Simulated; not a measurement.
# PbSe (Clausthalite, Fm-3m) under uniaxial strain along [001], part 3 of 3

Aim: how do the optical modes of PbSe (Clausthalite, Fm-3m) shift and split under this strain?

DFT PBE, scalar-relativistic, plane waves, PAW; PAW set soft_1.

So far, mean high-frequency dielectric constant: step 4 (modes at rest) 20.0; step 6 (strain 4 %) 19.3.

In doubt: the program warns that the response may not be converged on this k-mesh (step 8), which bears on the force constants and all frequencies.

## Step 8: Modes of this member: uniaxial strain of -4 % along [001]

The zone-centre modes follow for uniaxial strain of -4 % along [001], with the response to a field.

Contents of input.yaml:

```yaml
crystal:
  lattice:
    - [0.0, 3.1213816055, 2.9845428916]
    - [3.1213816055, 0.0, 2.9845428916]
    - [3.1213816055, 3.1213816055, 0.0]
  atoms:
    - { symbol: Se, position: [0.5, 0.5, 0.5] }
    - { symbol: Pb, position: [0.0, 0.0, 0.0] }
kpoints:
  mp_grid: { grid: [16, 16, 16] }
hamiltonian:
  xc: pbe
  pseudopotentials: { kind: paw, paw: { folder: soft_1 } }
scf:
  occupations: { method: fixed }
output:
  eigenvalues: true
phonons:
  method: dfpt
  dielectric: true
  rigid_motions: translations
```

Started as:

```bash
> dft run input.yaml --threads 4 --pin off --max-ram 10240MiB --backend cpu --events-out ev --progress --plain --runs-dir out
```

Numbers of over 12 decimals in the logs are rounded to 6 here.

What it wrote:

```text
[...]
Crystal: 2 atoms, lattice volume = 58.157 Å³
Basis set: ecut = 420 eV, 1153 PW (Γ), exchange–correlation on 60×60×60 points (8 copies of the dense FFT grid, shifted against one another)
Bands: 19, of which v1, the nominal top of the filled ones, is band 15 counted from 1 (14 counted from 0)
Symmetry: 16 space group operations
k-points: 1098 of 4096 (irreducible under 2 space group operations, time reversal used)
[...]
optical modes at Γ + LO–TO along q̂ = [1.0000, 0.0000, 0.0000]:
      ω (cm⁻¹)  modes    IR ((D/Å)²/amu)
[...]
optical modes at Γ + LO–TO along q̂ = [0.0000, 1.0000, 0.0000]:
      ω (cm⁻¹)  modes    IR ((D/Å)²/amu)
[...]
84.42      1            11.8573
        122.03      1             8.2491
  optical modes at Γ + LO–TO along q̂ = [0.0000, 0.0000, 1.0000]:
      ω (cm⁻¹)  modes    IR ((D/Å)²/amu)
         17.48      2            16.4982
        158.85      1            11.8573
[key lines of the parts left out:]
SCF converged after 9 iterations
Free energy (F): -17379.010554 eV
Fermi energy:    8.767132 eV
```

Elapsed: 11 min, on 4 threads of AMD EPYC (Zen 3), shared host; peak memory 5 GiB.

Numbers from this step:

```
sum-rule residual before enforcement                    : 3.49e-4 eV/Å²
miss of the charge sum rule                             : 8.43e-4 e
estimated error of the dielectric tensor                : 0.07718
estimated error of the Born charges                     : 0.01936 e
highest optical mode at the zone centre (no LO-TO term) : 84.42 cm⁻¹
lowest optical zone-centre mode                         : 17.48 cm⁻¹
mean high-frequency dielectric constant                 : 21.83
largest Born charge (third of the trace)                : -4.821 e
mean static dielectric constant                         : 702.6
top of the zone-centre spectrum with the field          : 158.8 cm⁻¹
```

Without the LO-TO term. Patterns of degenerate modes are one choice out of their space. The modes at Γ (shares of kinetic energy by element, %):

| mode | frequency (cm⁻¹) | symmetry | Se % | Pb % |
| --- | --- | --- | --- | --- |
| 1 | 0.0 | acoustic | 28 | 72 |
| 2 | 0.0 | acoustic | 28 | 72 |
| 3 | 0.0 | acoustic | 28 | 72 |
| 4 | 17.5 | Eu | 72 | 28 |
| 5 | 17.5 | Eu | 72 | 28 |
| 6 | 84.4 | A2u | 72 | 28 |

Displacements in mode 4 (17.5 cm⁻¹), the largest set to 1:
```
Se1  1.00  0.00  0.00
Pb2 -0.38  0.00  0.00
```

Displacements in mode 6 (84.4 cm⁻¹), the largest set to 1:
```
Se1  0.00  0.00  1.00
Pb2  0.00  0.00 -0.38
```

Transverse modes. Infrared lines, with heights relative to the strongest:

| position (cm⁻¹) | label | relative intensity |
| --- | --- | --- |
| 18 | Eu | 100 |
| 84 | A2u | 72 |

Without the LO-TO term the lowest optical mode is real, 17.5 cm⁻¹, and the highest lies at 84.4 cm⁻¹.

The log warns of the k mesh: “the force constants stand on the 16×16×16 k-mesh, whose period is 11.97 times the interband length at k = (0.0000, 0.0000, -0.5000), direct gap 0.281 eV, under 14: take them and everything formed from them as unconverged”. So the frequencies of this run count as unconverged too.

## Step 9: All members side by side

The members are set side by side, also those not shown above.

Stress is positive in compression; energies are extrapolated to zero smearing, and E0 is that at rest; the axis is the direction of the strain; imaginary frequencies occur in the series; the edges not held and the atoms are relaxed in each cell. State of the crystal along the series:

| strain (%) | stress along the axis (GPa) | free strain along [100] (%) | free strain along [010] (%) | E - E0 (meV/atom) | gap on mesh (eV) | ε∞ along the axis | ε∞ across the axis, mean | ε0 along the axis | ε0 across the axis, mean | largest Born charge in size, a third of the trace (e) | top mode with the field, highest of q along x, y and z (cm⁻¹) |
| --- | --- | --- | --- | --- | --- | --- | --- | --- | --- | --- | --- |
| -4 | 5.875 | 0.4015 | 0.4015 | 20.36 | 0.2809 | 24.02 | 20.74 | 85.04 | 1011 | 4.821 | 158.8 |
| -3 | 4.129 | 0.2995 | 0.2995 | 10.95 | 0.3345 | 22.76 | 20.41 | 98.69 | 588.2 | 4.822 | 152.3 |
| -2 | 2.58 | 0.1994 | 0.1994 | 4.655 | 0.3783 | 21.73 | 20.21 | 123.3 | 456.4 | 4.82 | 145.6 |
| -1 | 1.21 | 0.1007 | 0.1007 | 1.116 | 0.4133 | 20.82 | 20.09 | 176.6 | 396.5 | 4.819 | 139 |
| 0 | 0.004046 | 0 | 0 | 0 | 0.4402 | 20.04 | 20.04 | 364.2 | 364.2 | 4.815 | 132.4 |
| 1 | -1.054 | -0.09328 | -0.09328 | 1.008 | 0.4604 | 19.33 | 20.02 | - | - | 4.811 | 133.8 |
| 2 | -1.977 | -0.1893 | -0.1893 | 3.861 | 0.4743 | 18.68 | 20.03 | - | - | 4.808 | 134.9 |
| 3 | -2.776 | -0.2848 | -0.2848 | 8.314 | 0.4828 | 18.09 | 20.07 | - | - | 4.807 | 135.9 |
| 4 | -3.463 | -0.38 | -0.38 | 14.14 | 0.4867 | 17.53 | 20.12 | - | - | 4.807 | 136.8 |

Without the LO-TO term; optical modes are counted from below at rest and tracked from member to member by their patterns, and modes that stay within 0.3 cm⁻¹ of each other stand once; labels, where given, are those at rest; imaginary frequencies occur in the series; the edges not held and the atoms are relaxed in each cell. Optical modes along the series:

| strain (%) | optical mode 1 T1u, singlet (cm⁻¹) | optical mode 2 T1u, doublet (cm⁻¹) |
| --- | --- | --- |
| -4 | 84.42 | 17.48 |
| -3 | 73.13 | 23.4 |
| -2 | 61.12 | 27.02 |
| -1 | 47.73 | 29.41 |
| 0 | 31.06 | 31.06 |
| 1 | -14.77 | 31.98 |
| 2 | -35.77 | 32.51 |
| 3 | -47.23 | 32.67 |
| 4 | -55.5 | 32.5 |

Value and slope at zero strain of a cubic (a lower polynomial where under five rows exist) through the rows within 2 % of rest. Slopes at rest:

| mode | frequency (cm⁻¹) | shift per percent of strain (cm⁻¹) | shift per GPa of compressive stress (cm⁻¹) |
| --- | --- | --- | --- |
| optical mode 2 T1u, doublet | 31 | 1.26 | -1.11 |

## Step 10: Results

| Property | Result |
| --- | --- |
| members | 9 |
| highest optical mode at the zone centre (no LO-TO term), at rest | 31.06 cm⁻¹ |
| Young’s modulus along [001] | 113 GPa |
| optical mode 2 T1u, doublet, shift per percent | 1.26 cm⁻¹ |

The stress changes by 1.13 GPa for each percent, a Young’s modulus of 113 GPa along [001]. For each percent the free edge responds with -0.10 %. The strain lowers the symmetry: the level at 31.1 cm⁻¹ splits, into 84.4 and 17.5 cm⁻¹ at -4 %. Within 2 % of rest optical mode 2 T1u, doublet bends away from a straight line, so a single slope holds only near rest. A mode is imaginary at strain (%) 1, 2, 3 and 4, where this structure is not a minimum. With the field response the log warns that the k mesh is coarse for the force constants too, so the frequencies are to be taken as unconverged. These are harmonic frequencies at zero temperature: anharmonic shifts, linewidths and thermal expansion are left out. Spin-orbit coupling is left out, which can matter for the heavy elements here. Only the zone centre was solved, so an instability at another wavevector cannot show here.

[Logs are printed without paths, hosts, clocks, repeated set-up lines and the standing remarks that a program may print on its own settings, such as how far it seeks lower states.]

[Hosts, paths, dates, database ids (printed as entryN), source tags and the programs' standing remarks are cut or masked in the printed files.]
